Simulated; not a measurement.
## Sr2Nb2O7 (Cmc2_1): a sound gap and some common mistakes

A sound LDA run on Sr2Nb2O7 (Cmc2_1) is set beside faulty ones.

Calculated with an electronic-structure code; DFT, LDA, plane waves, PAW.

## 1. The starting structure

Symmetry: Cmc2_1, No. 36, orthorhombic system. The conventional cell has a = 3.933 Å, b = 26.726 Å, c = 5.683 Å, α = 90.00°, β = 90.00°, γ = 90.00°. Sr has 12 O at 2.54 to 2.98 Å nearest. Nearest to Sr lie 7 O at 2.44 to 3.03 Å. Nearest to Nb lie 6 O at 1.83 to 2.23 Å. Nb has 6 O at 1.84 to 2.19 Å nearest. Nearest to O lie 2 Nb at 1.95 to 2.07 Å and 2 Sr at 2.54 Å. Nearest to O lie 1 Nb at 1.83 Å and 3 Sr at 2.51 to 2.65 Å. Farther neighbours and most contacts between anions are not listed.

Geometry: measured cell, ions relaxed with LDA. The runs that relaxed it are not among those shown. The default PAW set here is soft_2. Its files were made with PBE.

## 2. The sound run: LDA bands

Levels along a band path, at the cheap level, show where the edges lie and whether the meshes to come will hold them.

Input file input.yaml:

```yaml
crystal:
  lattice:
    - [1.9665, -13.363, 0.0]
    - [1.9665, 13.363, 0.0]
    - [0.0, 0.0, 5.683]
  atoms:
    - { symbol: Sr, position: [0.5521877735, 0.4478122265, 0.5350979701] }
    - { symbol: Sr, position: [0.4478122265, 0.5521877735, 0.0350979701] }
    - { symbol: Sr, position: [0.2884570159, 0.7115429841, 0.4875494494] }
    - { symbol: Sr, position: [0.7115429841, 0.2884570159, 0.9875494494] }
    - { symbol: Nb, position: [0.1606484813, 0.8393515187, 0.5150898079] }
    - { symbol: Nb, position: [0.8393515187, 0.1606484813, 0.0150898079] }
    - { symbol: Nb, position: [0.9434264842, 0.0565735158, 0.5349215033] }
    - { symbol: Nb, position: [0.0565735158, 0.9434264842, 0.0349215033] }
    - { symbol: O, position: [0.0935471133, 0.9064528867, 0.3315407553] }
    - { symbol: O, position: [0.9064528867, 0.0935471133, 0.8315407553] }
    - { symbol: O, position: [0.2020724294, 0.7979275706, 0.2582045411] }
    - { symbol: O, position: [0.7979275706, 0.2020724294, 0.7582045411] }
    - { symbol: O, position: [0.5473132226, 0.4526867774, 0.0581390819] }
    - { symbol: O, position: [0.4526867774, 0.5473132226, 0.5581390819] }
    - { symbol: O, position: [0.9940311537, 0.0059688463, 0.2826369759] }
    - { symbol: O, position: [0.0059688463, 0.9940311537, 0.7826369759] }
    - { symbol: O, position: [0.8925161746, 0.1074838254, 0.3171551388] }
    - { symbol: O, position: [0.1074838254, 0.8925161746, 0.8171551388] }
    - { symbol: O, position: [0.3501854685, 0.6498145315, 0.0412420124] }
    - { symbol: O, position: [0.6498145315, 0.3501854685, 0.5412420124] }
    - { symbol: O, position: [0.7875113644, 0.2124886356, 0.234822764] }
    - { symbol: O, position: [0.2124886356, 0.7875113644, 0.734822764] }
kpoints:
  mp_grid: { grid: [6, 6, 4] }
  band_path:
    path:
      - [[0.0, 0.0, 0.0], [-0.5, 0.5, 0.0], [-0.25541402, 0.74458598, 0.0]]
      - [[0.25541402, 0.25541402, 0.0], [0.0, 0.0, 0.0], [0.0, 0.0, 0.5], [0.25541402, 0.25541402, 0.5]]
      - [[-0.25541402, 0.74458598, 0.5], [-0.5, 0.5, 0.5], [-0.5, 0.5, 0.0]]
      - [[0.0, 0.0, 0.0], [0.0, 0.5, 0.0], [0.0, 0.5, 0.5], [0.0, 0.0, 0.5], [-0.5, 0.5, 0.5]]
    npoints: 10
hamiltonian:
  xc: lda
scf:
  occupations: { method: fermi_dirac, width: 0.02 }
  n_extra_bands: 11
output:
  eigenvalues: true
```

Command:

```sh
$ dft run input.yaml --threads 24 --pin off --max-ram 82944MiB --backend cuda --events-out ev --progress --plain --runs-dir out --devices 1 --max-vram 78GiB
```

Numbers of over 12 decimals in the logs are rounded to 6 here.

The program printed:

```text
basis.fft_grid_basis auto: the FFT boxes are laid along the combinations [[1, 1, 0], [0, 1, 0], [0, 0, 1]] of the cell's own vectors, 3.933, 13.507 and 5.683 Å long. The dense box has 27×96×40 points. Along the cell's own vectors, as sized, it would have 96×96×40, 3.56 times as many. Of the 4 symmetry operations that the crystal satisfies within crystal.symmetry.tolerance (time reversal apart; of a slab, those that k [...]
scf.n_extra_bands = 11 over 88 filled bands (N_el = 176.0): the run solves 99 bands
GPUs: using 1 of 1 available (devices: 1).
Engine: dft, aarch64-unknown-linux-gnu
Pseudopotentials: kind: paw
Pseudopotential: Sr, paw, valence charge 10, recommended cutoff 420 eV (normal), Sr.paw
Pseudopotential: Nb, paw, valence charge 13, recommended cutoff 420 eV (normal), Nb.paw
Pseudopotential: O, paw, valence charge 6, recommended cutoff 420 eV (normal), O.paw
Functional definition: SPW92
  exchange = slater_x
  correlation = pw_c
concurrent solve slots: 20 of 24 are kept, ahead of what memory takes: no pass of the eigensolver takes more rounds on 20
device memory: the entry about to start is reckoned to put 19.0 GiB on a device that reports 133.5 GiB free (of which the cap on the GPU budget leaves the run 78.0 GiB)
GPU FFT provider: cuFFT
GPU libraries: cuBLAS 13.8.1, cuFFT 12.4.0, cuSOLVER 12.3.2
GPU matrix products: emulated (plane waves: as basis.precision tells), large ones in fixed point in workspaces of 1.00 GiB
Crystal: 22 atoms, lattice volume = 298.680 Å³
Basis set: ecut = 420 eV, 5889 PW (Γ), FFT grids on a1+a2, a2, a3
Bands: 99, of which v1, the nominal top of the filled ones, is band 88 counted from 1 (87 counted from 0)
Symmetry: 4 space group operations
Space group: Cmc21 (ITA 36), of the structure as read, at distance tolerance 6.7e-5 Å
k-points: 39 of 144 (time reversal used)
Non-local potential: Sr, projectors of the file, l = 0: 3, l = 1: 2, l = 2: 2
Non-local potential: Nb, projectors of the file, l = 0: 3, l = 1: 2, l = 2: 2, l = 3: 1
Non-local potential: O, projectors of the file, l = 0: 2, l = 1: 2, l = 2: 1
PAW form: soft (Blöchl's): semilocal exchange-correlation on the pseudo side does not see the compensation charge
PAW frozen core: Sr, regenerated for the run's functional, and the local potential with it (the file was generated under x = pbe(κ = 0.804, μ = 0.219515), c = pbe(β = 0.066725))
PAW frozen core: Nb, regenerated for the run's functional, and the local potential with it (the file was generated under x = pbe(κ = 0.804, μ = 0.219515), c = pbe(β = 0.066725))
PAW frozen core: O, regenerated for the run's functional, and the local potential with it (the file was generated under x = pbe(κ = 0.804, μ = 0.219515), c = pbe(β = 0.066725))
[...]
SCF iter   3: F=—  HF=-39352.810444 eV  |F-HF|=—  |Δ(HF+E_count)|=   2.44e-2  Δρ=2.61e-3  dr2=2.11e-2  ethr=6.85e-5  ⟨swp⟩=2.0  Hψ=5911  notcnv=0  defer=206
SCF iter   4: F=—  HF=-39352.805170 eV  |F-HF|=—  |Δ(HF+E_count)|=   5.27e-3  Δρ=1.36e-3  dr2=5.09e-3  ethr=1.20e-5  ⟨swp⟩=2.8  Hψ=5600  notcnv=0  defer=206
SCF iter   5: F=—  HF=-39352.803877 eV  |F-HF|=—  |Δ(HF+E_count)|=   1.29e-3  Δρ=2.95e-4  dr2=3.70e-4  ethr=2.89e-6  ⟨swp⟩=2.0  Hψ=6101  notcnv=0  defer=206
SCF iter   6: F=—  HF=-39352.804667 eV  |F-HF|=—  |Δ(HF+E_count)|=   7.90e-4  Δρ=1.30e-4  dr2=7.36e-5  ethr=2.10e-7  ⟨swp⟩=2.0  Hψ=5311  notcnv=0  defer=206
SCF iter   7: F=—  HF=-39352.804740 eV  |F-HF|=—  |Δ(HF+E_count)|=   7.28e-5  Δρ=6.98e-5  dr2=1.78e-5  ethr=4.18e-8  ⟨swp⟩=2.0  Hψ=6238  notcnv=0  defer=206
SCF iter   8: F=—  HF=-39352.804738 eV  |F-HF|=—  |Δ(HF+E_count)|=   1.76e-6  Δρ=3.32e-5  dr2=4.02e-6  ethr=1.01e-8  ⟨swp⟩=2.0  Hψ=6141  notcnv=0  defer=206
SCF iter   9: F=—  HF=-39352.804738 eV  |F-HF|=—  |Δ(HF+E_count)|=   1.97e-7  Δρ=1.08e-5  dr2=4.44e-7  ethr=2.29e-9  ⟨swp⟩=2.0  Hψ=5493  notcnv=0  defer=206
SCF iter  10: F=—  HF=-39352.804738 eV  |F-HF|=—  |Δ(HF+E_count)|=   3.52e-8  Δρ=8.52e-6  dr2=2.30e-7  ethr=5.68e-11  ⟨swp⟩=9.6  Hψ=14273  notcnv=0
SCF iter  11: F=-39352.804738 eV  HF=-39352.804738 eV  |F-HF|=7.20e-9  |Δ(HF+E_count)|=   2.37e-8  Δρ=1.97e-6  dr2=1.50e-8  ethr=5.68e-11  ⟨swp⟩=1.0  Hψ=10103  notcnv=0
SCF 1 converged in 11 iterations: F = -39352.804738 eV  dr2 = 1.50e-8
[...]
concurrent solve slots: 23 of 24 are kept, ahead of what memory takes: no pass of the eigensolver takes more rounds on 23
device memory: the entry about to start is reckoned to put 16.5 GiB on a device that reports 133.4 GiB free (of which the cap on the GPU budget leaves the run 78.0 GiB)
NSCF: frozen V_eff on 114 k-points
SCF converged after 11 iterations
Free energy (F): -39352.804738 eV
Harris-Foulkes:  -39352.804738 eV  (|F-HF|=7.20e-9)
Internal energy: -39352.804738 eV  (E = F + TS)
E sigma→0 (E₀):  -39352.804738 eV
Fermi energy:    9.477628 eV
--- Per-component energies (eV) ---
  E_band       = -961.134717
  E_kinetic    = 5013.518504
  E_local      = -12214.348889  (includes V_loc(G=0)·N_el)
  E_nonlocal   = 1998.498856
  E_hartree    = 4089.835659
  E_xc         = -2407.409561
  E_vxc        = -2813.723368  (∫ρ·V_xc dr)
  E_paw        = -24302.133421  (= ΣΔE_a)
  E_vpaw       = -1124.788289  (= ΣTr[D̂ρ^β])
  E_aug_tail   = 0.034935  (compensation charges beyond the density's cutoff)
  E_ewald      = -11535.037041
  E_core_change = 4.236220  (= ΣΔE_core)
  E_smearing   = -0.000000  (= −TS)
  E_closure    = 0.000000  (closes the sum)
  Σ components = -39352.804738   (vs F -39352.804738, Δ=0.00e0)
--- Band table (eV; the first three rows and the last of 39) ---
  k-point 0: bands = [... 84 lower, 7.5724, 7.6603, 7.7485, 8.0384, 10.7856, 11.0619, 11.4682, 11.6035, ... 7 higher]
  k-point 1: bands = [... 84 lower, 7.4551, 7.4657, 7.7158, 7.9248, 10.9612, 11.0729, 11.5708, 11.8550, ... 7 higher]
  k-point 2: bands = [... 84 lower, 7.4395, 7.4395, 7.6876, 7.6876, 11.0766, 11.0766, 11.7784, 11.7784, ... 7 higher]
  k-point 38: bands = [... 84 lower, 7.4171, 7.4171, 7.6003, 7.6003, 11.0959, 11.0959, 11.7053, 11.7053, ... 7 higher]
```

Wall time 4.5 s (1 × NVIDIA GB200 (shared by 2 runs) with 24 threads of Arm Neoverse V2, shared host); peak memory 1.2 GiB.

Reading the cycles: dr2 is the Hartree energy of the density residual (eV), the measure of convergence; HF is the Harris–Foulkes estimate of the energy, which meets the free energy F at convergence.

Numbers from this step:

* filled bands: 88
* gap: 2.652 eV
* valence top at: S
* conduction bottom at: Γ
* least direct gap: 2.747 eV

The gap is indirect, with the least direct gap 0.09 eV higher.

## 3. Faulty input 1

input.yaml, as its differences from that of step 2:

```diff
@@ -30,9 +30,2 @@
   mp_grid: { grid: [6, 6, 4] }
-  band_path:
-    path:
-      - [[0.0, 0.0, 0.0], [-0.5, 0.5, 0.0], [-0.25541402, 0.74458598, 0.0]]
-      - [[0.25541402, 0.25541402, 0.0], [0.0, 0.0, 0.0], [0.0, 0.0, 0.5], [0.25541402, 0.25541402, 0.5]]
-      - [[-0.25541402, 0.74458598, 0.5], [-0.5, 0.5, 0.5], [-0.5, 0.5, 0.0]]
-      - [[0.0, 0.0, 0.0], [0.0, 0.5, 0.0], [0.0, 0.5, 0.5], [0.0, 0.0, 0.5], [-0.5, 0.5, 0.5]]
-    npoints: 10
 hamiltonian:
@@ -40,3 +33,3 @@
 scf:
-  occupations: { method: fermi_dirac, width: 0.02 }
+  occupations: { method: fixed }
   n_extra_bands: 11
@@ -44 +37,3 @@
   eigenvalues: true
+basis:
+  ENCUT: 500
```

The program printed:

```text
Error: YAML parse error: error: line 39 column 3: unknown field `ENCUT`, expected one of ecutwfc, ecutrho_ratio, smooth_cutoff_half_width, xc_grid, low_memory, fft_grid_basis, precision, gaussian, splines
  --> <input>:39:3
   |
37 |   eigenvalues: true
38 | basis:
39 |   ENCUT: 500
   |   ^ unknown field `ENCUT`, expected one of ecutwfc, ecutrho_ratio, smooth_cutoff_half_width, xc_grid, low_memory, fft_grid_basis, precision, gaussian, splines
```

It took 0.02 s on 24 threads; peak memory 0.018 GiB.

Question: What is the fault?

The run ended with an error.

The program's message: “Error: YAML parse error: error: line 39 column 3: unknown field `ENCUT`, expected one of ecutwfc, ecutrho_ratio, smooth_cutoff_half_width, xc_grid, low_memory, fft_grid_basis, precision, gaussian, spl …”

The fault: a key or word of another program. The word belongs to another program; here the wavefunction cutoff is basis.ecutwfc, the mesh kpoints.mp_grid and the screened hybrid hse06.

## 4. Faulty input 2

input.yaml, as its differences from that of step 3:

```diff
@@ -30,2 +30,14 @@
   mp_grid: { grid: [6, 6, 4] }
+  band_path:
+    path:
+      - [0.0, 0.0, 0.0]
+      - [-0.5, 0.5, 0.0]
+      - [-0.25541402, 0.74458598, 0.0]
+      - [0.25541402, 0.25541402, 0.0]
+      - [0.0, 0.0, 0.5]
+      - [0.25541402, 0.25541402, 0.5]
+      - [-0.25541402, 0.74458598, 0.5]
+      - [-0.5, 0.5, 0.5]
+      - [0.0, 0.5, 0.0]
+    npoints: 1
 hamiltonian:
@@ -33,4 +45,5 @@
 scf:
-  occupations: { method: fixed }
+  occupations: { method: fermi_dirac, width: 0.02 }
   n_extra_bands: 11
+  max_iter: 60
 output:
@@ -38,2 +51,2 @@
 basis:
-  ENCUT: 500
+  ecutwfc: 80
```

The program printed:

```text
Warning: basis.ecutwfc = 80 eV is below the records' recommended 420 eV, and the density's cutoff is lower with it unless basis.ecutrho_ratio is high enough to keep the records' density cutoff: compare with a run at a higher cutoff
[...]
GPUs: using 1 of 1 available (devices: 1).
[...]
GPU FFT provider: cuFFT
GPU libraries: cuBLAS 13.8.1, cuFFT 12.4.0, cuSOLVER 12.3.2
[...]
Crystal: 22 atoms, lattice volume = 298.680 Å³
Basis set: ecut = 80 eV, 469 PW (Γ), FFT grids on a1+a2, a2, a3
Bands: 99, of which v1, the nominal top of the filled ones, is band 88 counted from 1 (87 counted from 0)
[... 1 set-up line left out ...]
[...]
k-points: 39 of 144 (time reversal used)
[...]
GPU buffer pool allocated for 10800 grid points (all kernels)
[...]
SCF iter   1: F=—  HF=-38425.164702 eV  |F-HF|=—  |Δ(HF+E_count)|=         —  Δρ=6.29e-1  dr2=8.48e2  ethr=1.77e-3  ⟨swp⟩=8.4  Hψ=18465  notcnv=0  defer=1
[...]
SCF iter  10: F=-37930.062300 eV  HF=-37930.062300 eV  |F-HF|=5.89e-10  |Δ(HF+E_count)|=   1.53e-8  Δρ=1.48e-6  dr2=1.09e-8  ethr=5.68e-11  ⟨swp⟩=11.7  Hψ=13155  notcnv=0
SCF 1 converged in 10 iterations: F = -37930.062300 eV  dr2 = 1.09e-8
[...]
NSCF: frozen V_eff on 9 k-points
SCF converged after 10 iterations
Free energy (F): -37930.062300 eV
[...]
Internal energy: -37930.060801 eV  (E = F + TS)
E sigma→0 (E₀):  -37930.061550 eV
Entropy (-TS):   -0.001500 eV (-0.068 meV/atom)
Fermi energy:    14.747444 eV
[...]
--- Band table (eV; the first three rows and the last of 39) ---
  k-point 0: bands = [... 84 lower, 12.1650, 12.2274, 12.3908, 13.3485, 14.4028, 15.0965, 15.3847, 15.7023, ... 7 higher]
  k-point 1: bands = [... 84 lower, 12.0867, 12.3525, 12.4409, 13.0244, 14.8015, 15.4573, 15.7876, 16.0741, ... 7 higher]
  k-point 2: bands = [... 84 lower, 11.7275, 11.7275, 12.1305, 12.1305, 14.8335, 14.8335, 16.1034, 16.1034, ... 7 higher]
  k-point 38: bands = [... 84 lower, 11.6865, 11.6865, 11.8661, 11.8661, 14.8993, 14.8993, 15.9063, 15.9063, ... 7 higher]
```

Run time: 2.1 s. Hardware: 1 × NVIDIA GB200 (shared by 2 runs) with 24 threads; peak memory 1.1 GiB.

It printed:

```
Fermi energy     : 14.75 eV
gap              : -0.3957 eV
least direct gap : 0.7157 eV
```

Question: What is the fault?

The run ended normally, though the input holds a fault or crude settings.

The fault: cutoff far too low. The basis can't hold the pseudo-orbitals, so levels and energy are far off. The gap by band count reads -0.40 eV (the bands overlap) against 2.65 eV.

## 5. Faulty input 3

input.yaml, as its differences from that of step 4:

```diff
@@ -45,3 +45,3 @@
 scf:
-  occupations: { method: fermi_dirac, width: 0.02 }
+  occupations: { method: fermi_dirac, width: 0.05 }
   n_extra_bands: 11
@@ -50,3 +50,2 @@
   eigenvalues: true
-basis:
-  ecutwfc: 80
+total_charge: 1
```

The program printed:

```text
[...]
GPUs: using 1 of 1 available (devices: 1).
[...]
GPU FFT provider: cuFFT
GPU libraries: cuBLAS 13.8.1, cuFFT 12.4.0, cuSOLVER 12.3.2
[...]
Crystal: 22 atoms, lattice volume = 298.680 Å³
Basis set: ecut = 420 eV, 5889 PW (Γ), FFT grids on a1+a2, a2, a3
Bands: 99, of which v1, the nominal top of the filled ones, is band 88 counted from 1 (87 counted from 0)
[... 1 set-up line left out ...]
[...]
k-points: 39 of 144 (time reversal used)
[...]
GPU buffer pool allocated for 103680 grid points (all kernels)
[...]
SCF iter   1: F=—  HF=-39361.334697 eV  |F-HF|=—  |Δ(HF+E_count)|=         —  Δρ=2.42e-2  dr2=4.92e0  ethr=1.77e-3  ⟨swp⟩=8.3  Hψ=18291  notcnv=0
[...]
SCF iter  12: F=-39360.809311 eV  HF=-39360.809311 eV  |F-HF|=5.55e-8  |Δ(HF+E_count)|=   7.46e-8  Δρ=3.76e-6  dr2=6.19e-8  ethr=5.71e-11  ⟨swp⟩=10.2  Hψ=13831  notcnv=0
SCF 1 converged in 12 iterations: F = -39360.809311 eV  dr2 = 6.19e-8
[...]
SCF converged after 12 iterations
Free energy (F): -39360.809311 eV
[...]
Internal energy: -39360.726821 eV  (E = F + TS)
E sigma→0 (E₀):  -39360.768066 eV
Entropy (-TS):   -0.082490 eV (-3.750 meV/atom)
Fermi energy:    7.845556 eV
[...]
--- Band table (eV; the first three rows and the last of 39) ---
  k-point 0: bands = [... 84 lower, 7.3932, 7.5083, 7.6229, 7.8735, 10.6991, 10.9416, 11.3571, 11.5532, ... 7 higher]
  k-point 1: bands = [... 84 lower, 7.2440, 7.3611, 7.5463, 7.7476, 10.8538, 10.9652, 11.5284, 11.7724, ... 7 higher]
  k-point 2: bands = [... 84 lower, 7.2530, 7.2530, 7.5374, 7.5374, 10.9665, 10.9665, 11.7199, 11.7199, ... 7 higher]
  k-point 38: bands = [... 84 lower, 7.2646, 7.2646, 7.4247, 7.4247, 10.9821, 10.9821, 11.6539, 11.6539, ... 7 higher]
```

Run time: 3.2 s. Hardware: 1 × NVIDIA GB200 (shared by 2 runs) with 24 threads; peak memory 1.2 GiB; 18 s of CPU time.

It printed:

| Quantity | Value |
| --- | --- |
| Fermi energy | 7.846 eV |

Q: What is the fault?

The run ended normally, though the input holds a fault or crude settings.

The fault: a charged cell. The added or removed charge fills or empties states, and the cell is no longer the neutral crystal; it is another system.

## 6. Faulty input 4

input.yaml, as its differences from that of step 5:

```diff
@@ -29,15 +29,3 @@
 kpoints:
-  mp_grid: { grid: [6, 6, 4] }
-  band_path:
-    path:
-      - [0.0, 0.0, 0.0]
-      - [-0.5, 0.5, 0.0]
-      - [-0.25541402, 0.74458598, 0.0]
-      - [0.25541402, 0.25541402, 0.0]
-      - [0.0, 0.0, 0.5]
-      - [0.25541402, 0.25541402, 0.5]
-      - [-0.25541402, 0.74458598, 0.5]
-      - [-0.5, 0.5, 0.5]
-      - [0.0, 0.5, 0.0]
-    npoints: 1
+  mp_grid: { grid: [3, 3, 3] }
 hamiltonian:
@@ -45,7 +33,5 @@
 scf:
-  occupations: { method: fermi_dirac, width: 0.05 }
+  occupations: { method: fermi_dirac, width: 0.02 }
   n_extra_bands: 11
-  max_iter: 60
 output:
   eigenvalues: true
-total_charge: 1
```

The program printed:

```text
[...]
GPUs: using 1 of 1 available (devices: 1).
[...]
GPU FFT provider: cuFFT
GPU libraries: cuBLAS 13.8.1, cuFFT 12.4.0, cuSOLVER 12.3.2
[...]
Crystal: 22 atoms, lattice volume = 298.680 Å³
Basis set: ecut = 420 eV, 5889 PW (Γ), FFT grids on a1+a2, a2, a3
Bands: 99, of which v1, the nominal top of the filled ones, is band 88 counted from 1 (87 counted from 0)
[... 1 set-up line left out ...]
[...]
k-points: 8 of 27 (time reversal used)
[...]
GPU buffer pool allocated for 103680 grid points (all kernels)
[...]
SCF iter   1: F=—  HF=-39353.072742 eV  |F-HF|=—  |Δ(HF+E_count)|=         —  Δρ=1.86e-2  dr2=1.06e0  ethr=1.77e-3  ⟨swp⟩=7.9  Hψ=3747  notcnv=0
[...]
SCF iter  11: F=-39352.848590 eV  HF=-39352.848590 eV  |F-HF|=1.81e-9  |Δ(HF+E_count)|=   3.69e-8  Δρ=1.36e-6  dr2=7.67e-9  ethr=5.68e-11  ⟨swp⟩=1.0  Hψ=2071  notcnv=0
SCF 1 converged in 11 iterations: F = -39352.848590 eV  dr2 = 7.67e-9
[...]
SCF converged after 11 iterations
Free energy (F): -39352.848590 eV
[...]
Internal energy: -39352.848590 eV  (E = F + TS)
E sigma→0 (E₀):  -39352.848590 eV
Fermi energy:    9.454728 eV
[...]
--- Band table (eV; the first three rows and the last of 8) ---
  k-point 0: bands = [... 84 lower, 7.5760, 7.6613, 7.7523, 8.0436, 10.7869, 11.0623, 11.4730, 11.6040, ... 7 higher]
  k-point 1: bands = [... 84 lower, 7.4077, 7.4153, 7.6570, 7.8512, 11.0199, 11.0930, 11.5911, 11.8964, ... 7 higher]
  k-point 2: bands = [... 84 lower, 7.7466, 7.7926, 7.8645, 8.0926, 11.5998, 12.0783, 12.2532, 12.3310, ... 7 higher]
  k-point 7: bands = [... 84 lower, 7.4221, 7.4345, 7.6874, 7.8089, 11.0222, 11.0663, 11.6614, 11.8870, ... 7 higher]
```

The job ended after 1.6 s (1 × NVIDIA GB200 (shared by 2 runs) with 24 threads; peak memory 1.1 GiB; 3.5 s of CPU time).

It printed:

* Fermi energy: 9.455 eV
* gap: 2.694 eV
* least direct gap: 2.743 eV

Q: What is wrong here?

The run ended normally, though the input holds a fault or crude settings.

The fault: gap read off a coarse mesh, no band path. The gap is then the least over a few points, which may miss the edges; the density is rough too. The gap by band count reads 2.69 eV against 2.65 eV.

## 7. Outcome

| Quantity | Value |
| --- | --- |
| sound run | gap 2.65 eV |
| a key or word of another program | refused |
| cutoff far too low | converged, gap -0.40 eV |
| a charged cell | converged |
| gap read off a coarse mesh, no band path | converged, gap 2.69 eV |

**Reading.** 2 of the 4 faulty inputs ran to the end and printed a gap: a normal exit is no proof of a sound input, and warnings, forces and pressure in the log are worth a look.

[Paths, hosts, dates, memory and timing lines, banners, echoed tables and standing remarks are left out of the program output.]

[Logs are printed without paths, hosts, clocks, repeated set-up lines and the standing remarks that a program may print on its own settings, such as how far it seeks lower states.]

[Runs of the session that timed out or met a known fault of the program may be left out.]

[Cells called generated may have been cut or substituted from an entry of the Crystallography Open Database or the Materials Project.]

[Hosts, paths, dates, database ids (printed as entryN), source tags and the programs' standing remarks are cut or masked in the printed files.]
